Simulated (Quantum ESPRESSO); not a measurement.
## E(M) of EuSe

How stiff is the total moment of EuSe, and does E(M) have further minima?

Program: Quantum ESPRESSO 7.5. Level of theory: PBE; plane waves with SSSP 1.3 efficiency PBE potentials, no spin-orbit coupling. Results are calculated unless marked as measured.

### 1. Starting point

It takes space group Fm-3m (No. 225, cubic). Conventional cell: a = 6.191 Å, b = 6.191 Å, c = 6.191 Å, α = 90.00°, β = 90.00°, γ = 90.00°. Nearest to Eu lie 6 Se at 3.10 Å. Se has 6 Eu at 3.10 Å nearest. Farther neighbours and most contacts between anions are not listed.

The cell comes from the Crystallography Open Database.

### 2. No moment imposed

pw.in

```
&CONTROL
  calculation = 'scf'
  prefix = 'pwscf'
  outdir = './tmp'
  pseudo_dir = './pseudo'
  disk_io = 'nowf'
/
&SYSTEM
  ibrav = 0
  celldm(1) = 8
  nat = 2
  ntyp = 2
  ecutwfc = 45
  ecutrho = 360
  nbnd = 22
  occupations = 'smearing'
  smearing = 'fd'
  degauss = 0.00999582
  nspin = 2
  starting_magnetization(1) = 0.4118
  starting_magnetization(2) = 0
/
&ELECTRONS
  conv_thr = 4d-09
  electron_maxstep = 150
  mixing_beta = 0.3
/
ATOMIC_SPECIES
Eu    151.9640 Eu.paw.z_17.atompaw.wentzcovitch.v1.2.upf
Se     78.9710 Se_pbe_v1.uspp.F.UPF
CELL_PARAMETERS alat
   0.0000000000000    0.7312059023474    0.7312059023474
   0.7312059023474    0.0000000000000    0.7312059023474
   0.7312059023474    0.7312059023474    0.0000000000000
ATOMIC_POSITIONS crystal
Eu      0.0000000000    0.0000000000    0.0000000000
Se      0.5000000000    0.5000000000    0.5000000000
K_POINTS automatic
6 6 6 0 0 0
```

On the command line:

```
$ OMP_NUM_THREADS=1 mpirun -n 2 pw.x -nk 2 -in pw.in > pw.out
```

The log of the run:

```text
Program PWSCF v.7.5 starts

     file Eu.paw.z_17.atompaw.wentzcovitch.v1.2.upf: wavefunction(s)  6S 0P 5D 0D 4F 0F renormalized
     Message from routine setup:
     using ibrav=0 with symmetry is DISCOURAGED, use correct ibrav instead

     K-points division:     npool     =       2
     Subspace diagonalization in iterative solution of the eigenvalue problem:

     G-vector sticks info
     --------------------
     sticks:   dense  smooth     PW     G-vecs:    dense   smooth      PW
     Sum        1687     847    253                45911    16361    2733

     Using Slab Decomposition

     bravais-lattice index     =            0
     lattice parameter (alat)  =       8.0000  a.u.
     unit-cell volume          =     400.3308 (a.u.)^3
     number of atoms/cell      =            2
     number of atomic types    =            2
     number of electrons       =        23.00
     number of Kohn-Sham states=           22
     kinetic-energy cutoff     =      45.0000  Ry
     charge density cutoff     =     360.0000  Ry
     scf convergence threshold =      4.0E-09
     mixing beta               =       0.3000
     number of iterations used =            8  plain     mixing
     Exchange-correlation= SLA  PW   PBE  PBE
                           (   1   4   3   4   0   0   0)

     celldm(1)=   8.000000  celldm(2)=   0.000000  celldm(3)=   0.000000
     celldm(4)=   0.000000  celldm(5)=   0.000000  celldm(6)=   0.000000

     crystal axes: (cart. coord. in units of alat)
               a(1) = (   0.000000   0.731206   0.731206 )
               a(2) = (   0.731206   0.000000   0.731206 )
               a(3) = (   0.731206   0.731206   0.000000 )

     reciprocal axes: (cart. coord. in units 2 pi/alat)
               b(1) = ( -0.683802  0.683802  0.683802 )
               b(2) = (  0.683802 -0.683802  0.683802 )
               b(3) = (  0.683802  0.683802 -0.683802 )

     PseudoPot. # 1 for Eu read from file:
     Eu.paw.z_17.atompaw.wentzcovitch.v1.2.upf
     Pseudo is Projector augmented-wave + core cor, Zval = 17.0
     Generated using ATOMPAW code
     Shape of augmentation charge: BESSEL
     Using radial grid of 1109 points,  8 beta functions with:
                l(1) =   0
                l(2) =   0
                l(3) =   1
                l(4) =   1
                l(5) =   2
                l(6) =   2
                l(7) =   3
                l(8) =   3
     Q(r) pseudized with 0 coefficients

     PseudoPot. # 2 for Se read from file:
     Se_pbe_v1.uspp.F.UPF
     Pseudo is Ultrasoft + core correction, Zval =  6.0
     Generated by new atomic code, or converted to UPF format
     Using radial grid of  877 points,  6 beta functions with:
                l(1) =   0
                l(2) =   0
                l(3) =   1
                l(4) =   1
                l(5) =   2
                l(6) =   2
     Q(r) pseudized with  8 coefficients,  rinner =    1.300   1.300   1.300
                                                       1.300   1.300

     atomic species   valence    mass     pseudopotential
     Eu               17.00   151.96400     Eu( 1.00)
     Se                6.00    78.97100     Se( 1.00)

     Starting magnetic structure
     atomic species   magnetization
     Eu              0.412
     Se              0.000

     48 Sym. Ops., with inversion, found

   Cartesian axes

     site n.     atom                  positions (alat units)
         1        Eu     tau(   1) = (   0.0000000   0.0000000   0.0000000  )
         2        Se     tau(   2) = (   0.7312059   0.7312059   0.7312059  )

     number of k points=    16  Fermi-Dirac smearing, width (Ry)=  0.0100
                       cart. coord. in units 2pi/alat
        k(    1) = (   0.0000000   0.0000000   0.0000000), wk =   0.0046296
        k(    2) = (   0.1139670   0.1139670  -0.1139670), wk =   0.0370370
        k(    3) = (   0.2279340   0.2279340  -0.2279340), wk =   0.0370370
        k(    4) = (  -0.3419010  -0.3419010   0.3419010), wk =   0.0185185
        k(    5) = (   0.2279340   0.0000000  -0.0000000), wk =   0.0277778
        [... 11 further k-points ...]

     Dense  grid:    45911 G-vectors     FFT dimensions: (  50,  50,  50)

     Smooth grid:    16361 G-vectors     FFT dimensions: (  36,  36,  36)

     Generating pointlists ...
     new r_m :   0.3016 (alat units)  2.4130 (a.u.) for type    1
     new r_m :   0.3016 (alat units)  2.4130 (a.u.) for type    2

     Initial potential from superposition of free atoms

     starting charge      22.9952, renormalised to      23.0000
     Starting wfcs are   36 randomized atomic wfcs
     Checking if some PAW data can be deallocated...

     Self-consistent Calculation

     iteration #  1     ecut=    45.00 Ry     beta= 0.30
     Davidson diagonalization with overlap
     ethr =  1.00E-02,  avg # of iterations =  6.2

     total energy              =    -686.23482967 Ry
     estimated scf accuracy    <       0.57141417 Ry

     total magnetization       =     6.99 Bohr mag/cell
     absolute magnetization    =     7.21 Bohr mag/cell

     iteration #  2     ecut=    45.00 Ry     beta= 0.30
     Davidson diagonalization with overlap
     ethr =  2.48E-03,  avg # of iterations =  2.2

     total energy              =    -686.37114426 Ry
     estimated scf accuracy    <       0.10000180 Ry

     total magnetization       =     6.93 Bohr mag/cell
     absolute magnetization    =     7.10 Bohr mag/cell

     iteration #  3     ecut=    45.00 Ry     beta= 0.30
     Davidson diagonalization with overlap
     ethr =  4.35E-04,  avg # of iterations =  2.6

     total energy              =    -686.42845686 Ry
     estimated scf accuracy    <       0.07417042 Ry

     total magnetization       =     7.00 Bohr mag/cell
     absolute magnetization    =     7.23 Bohr mag/cell

     [... further iterations left out ...]

     iteration # 15     ecut=    45.00 Ry     beta= 0.30
     Davidson diagonalization with overlap
     ethr =  2.62E-09,  avg # of iterations =  1.0

     total energy              =    -686.44392236 Ry
     estimated scf accuracy    <       0.00000223 Ry

     total magnetization       =     6.94 Bohr mag/cell
     absolute magnetization    =     7.07 Bohr mag/cell

     iteration # 16     ecut=    45.00 Ry     beta= 0.30
     Davidson diagonalization with overlap
     ethr =  2.62E-09,  avg # of iterations =  2.1

     total energy              =    -686.44392258 Ry
     estimated scf accuracy    <       0.00000003 Ry

     total magnetization       =     6.94 Bohr mag/cell
     absolute magnetization    =     7.07 Bohr mag/cell

     iteration # 17     ecut=    45.00 Ry     beta= 0.30
     Davidson diagonalization with overlap
     ethr =  1.16E-10,  avg # of iterations =  5.7

     total energy              =    -686.44392261 Ry
     estimated scf accuracy    <       0.00000003 Ry

     total magnetization       =     6.94 Bohr mag/cell
     absolute magnetization    =     7.07 Bohr mag/cell

     iteration # 18     ecut=    45.00 Ry     beta= 0.30
     Davidson diagonalization with overlap
     ethr =  1.16E-10,  avg # of iterations =  1.1

     Magnetic moment per site  (integrated on atomic sphere of radius R)
     atom   1 (R=0.302)  charge= 14.7794  magn=  6.7458
     atom   2 (R=0.302)  charge=  5.2355  magn= -0.0605

     End of self-consistent calculation

     [... lines left out ...]
     the Fermi energy is     9.8976 ev

!    total energy              =    -686.44392262 Ry
     estimated scf accuracy    <          4.7E-10 Ry
     smearing contrib. (-TS)   =      -0.00720086 Ry
     internal energy E=F+TS    =    -686.43672176 Ry

     The total energy is F=E-TS. E is the sum of the following terms:
     one-electron contribution =     -94.60672204 Ry
     hartree contribution      =      62.45694641 Ry
     xc contribution           =     -51.07421597 Ry
     ewald contribution        =    -146.36657721 Ry
     one-center paw contrib.   =    -456.84615296 Ry

     total magnetization       =     6.94 Bohr mag/cell
     absolute magnetization    =     7.07 Bohr mag/cell

     convergence has been achieved in  18 iterations

=------------------------------------------------------------------------------=
   JOB DONE.
=------------------------------------------------------------------------------=
```

The job ended after 64 s (2 MPI ranks of Arm Neoverse V2, shared host; peak memory 0.58 GiB; 2.1 min of CPU time).

Spin moment in the atom's sphere by atom:

| atom | spin moment in the atom's sphere (μB) |
| --- | --- |
| Eu1 | 6.75 |
| Se2 | -0.06 |

Read from the output:

```yaml
smearing_term_ts: 0.09797 eV
magnetization: 6.941 μB
absolute_magnetization: 7.069 μB
final_state: ferromagnetic
```

### 3. Moment fixed at 0 μB

The two spin channels are filled to separate Fermi energies, so that the total moment meets the target. Half of the up one less the down one is the slope dE/dM.

Changes to pw.in since step 2:

```diff
@@ -14,3 +14,3 @@
   ecutrho = 360
-  nbnd = 22
+  nbnd = 23
   occupations = 'smearing'
@@ -19,4 +19,5 @@
   nspin = 2
-  starting_magnetization(1) = 0.4118
+  starting_magnetization(1) = 0.0206
   starting_magnetization(2) = 0
+  tot_magnetization = 0
 /
```

The log of the run:

```text
     [... lines left out ...]
Program PWSCF v.7.5 starts
     [... lines left out ...]
     number of atoms/cell      =            2
     [... lines left out ...]
     number of electrons       =        23.00 (up:  11.50, down:  11.50)
     number of Kohn-Sham states=           23
     kinetic-energy cutoff     =      45.0000  Ry
     charge density cutoff     =     360.0000  Ry
     scf convergence threshold =      4.0E-09
     [... lines left out ...]
     48 Sym. Ops., with inversion, found
     [... lines left out ...]
     number of k points=    16  Fermi-Dirac smearing, width (Ry)=  0.0100
     [... lines left out ...]
     iteration # 19     ecut=    45.00 Ry     beta= 0.30
     [... lines left out ...]
     Magnetic moment per site  (integrated on atomic sphere of radius R)
     atom   1 (R=0.302)  charge= 14.7191  magn=  0.0000
     atom   2 (R=0.302)  charge=  5.2114  magn=  0.0000
     [... lines left out ...]
     the spin up/dw Fermi energies are     9.8727    9.8727 ev
!    total energy              =    -685.96524882 Ry
     estimated scf accuracy    <          2.1E-10 Ry
     smearing contrib. (-TS)   =      -0.09229368 Ry
     [... lines left out ...]
     total magnetization       =    -0.00 Bohr mag/cell
     absolute magnetization    =     0.00 Bohr mag/cell
     convergence has been achieved in  19 iterations
```

Run time: 69 s. Hardware: 2 MPI ranks; peak memory 0.58 GiB; 2.3 min of CPU time.

Read from the output:

```
magnetization                                 : 0 μB
absolute magnetization                        : 0 μB
half the difference of the two Fermi energies : 0 meV
largest moment                                : 0 μB
```

### 4. Moment fixed at 1.171 μB

Changes to pw.in since step 3:

```diff
@@ -19,5 +19,5 @@
   nspin = 2
-  starting_magnetization(1) = 0.0206
+  starting_magnetization(1) = 0.0689
   starting_magnetization(2) = 0
-  tot_magnetization = 0
+  tot_magnetization = 1.171
 /
```

The log of the run:

```text
     [... lines left out ...]
Program PWSCF v.7.5 starts
     [... lines left out ...]
     number of atoms/cell      =            2
     [... lines left out ...]
     number of electrons       =        23.00 (up:  12.09, down:  10.91)
     number of Kohn-Sham states=           23
     kinetic-energy cutoff     =      45.0000  Ry
     charge density cutoff     =     360.0000  Ry
     scf convergence threshold =      4.0E-09
     [... lines left out ...]
     48 Sym. Ops., with inversion, found
     [... lines left out ...]
     number of k points=    16  Fermi-Dirac smearing, width (Ry)=  0.0100
     [... lines left out ...]
     iteration # 25     ecut=    45.00 Ry     beta= 0.30
     [... lines left out ...]
     Magnetic moment per site  (integrated on atomic sphere of radius R)
     atom   1 (R=0.302)  charge= 14.7113  magn=  1.3649
     atom   2 (R=0.302)  charge=  5.2109  magn= -0.0209
     [... lines left out ...]
     the spin up/dw Fermi energies are     9.3528   10.2305 ev
!    total energy              =    -685.98429864 Ry
     estimated scf accuracy    <          2.5E-09 Ry
     smearing contrib. (-TS)   =      -0.08919449 Ry
     [... lines left out ...]
     total magnetization       =     1.17 Bohr mag/cell
     absolute magnetization    =     1.59 Bohr mag/cell
     convergence has been achieved in  25 iterations
```

Wall time 90 s (2 MPI ranks); peak memory 0.58 GiB.

Spin moment in the atom's sphere by atom:

| atom | spin moment in the atom's sphere (μB) |
| --- | --- |
| Eu1 | 1.36 |
| Se2 | -0.02 |

This step gave:

```yaml
magnetization: 1.171 μB
absolute_magnetization: 1.593 μB
half_the_difference_of_the_two_fermi_energies: -438.9 meV
```

### 5. Moment fixed at 2.343 μB

Changes to pw.in since step 4:

```diff
@@ -14,3 +14,3 @@
   ecutrho = 360
-  nbnd = 23
+  nbnd = 24
   occupations = 'smearing'
@@ -19,5 +19,5 @@
   nspin = 2
-  starting_magnetization(1) = 0.0689
+  starting_magnetization(1) = 0.1378
   starting_magnetization(2) = 0
-  tot_magnetization = 1.171
+  tot_magnetization = 2.343
 /
```

The log of the run:

```text
     [... lines left out ...]
Program PWSCF v.7.5 starts
     [... lines left out ...]
     number of atoms/cell      =            2
     [... lines left out ...]
     number of electrons       =        23.00 (up:  12.67, down:  10.33)
     number of Kohn-Sham states=           24
     kinetic-energy cutoff     =      45.0000  Ry
     charge density cutoff     =     360.0000  Ry
     scf convergence threshold =      4.0E-09
     [... lines left out ...]
     48 Sym. Ops., with inversion, found
     [... lines left out ...]
     number of k points=    16  Fermi-Dirac smearing, width (Ry)=  0.0100
     [... lines left out ...]
     iteration # 27     ecut=    45.00 Ry     beta= 0.30
     [... lines left out ...]
     Magnetic moment per site  (integrated on atomic sphere of radius R)
     atom   1 (R=0.302)  charge= 14.6955  magn=  2.6535
     atom   2 (R=0.302)  charge=  5.2075  magn= -0.0454
     [... lines left out ...]
     the spin up/dw Fermi energies are     8.8273   10.4505 ev
!    total energy              =    -686.04242232 Ry
     estimated scf accuracy    <          1.2E-09 Ry
     smearing contrib. (-TS)   =      -0.07504388 Ry
     [... lines left out ...]
     total magnetization       =     2.34 Bohr mag/cell
     absolute magnetization    =     3.00 Bohr mag/cell
     convergence has been achieved in  27 iterations
```

Elapsed: 96 s, on 2 MPI ranks; peak memory 0.58 GiB; 3.2 min of CPU time.

Read from the output:

```yaml
magnetization: 2.343 μB
absolute_magnetization: 2.996 μB
half_the_difference_of_the_two_fermi_energies: -811.6 meV
largest_moment: 2.653 μB
```

(Continued in part 2 of 2.)

[Logs and program files are shortened in this print: banners, set-up blocks, solver, clock and traceback lines can be left out without a mark of their own.]

[Logs are printed without paths, hosts, clocks, repeated set-up lines and the standing remarks that a program may print on its own settings, such as how far it seeks lower states.]

[Hosts, paths, dates, database ids (printed as entryN), source tags and the programs' standing remarks are cut or masked in the printed files.]

[Where a cell is said to come from a database of computed structures, the database is the Materials Project.]
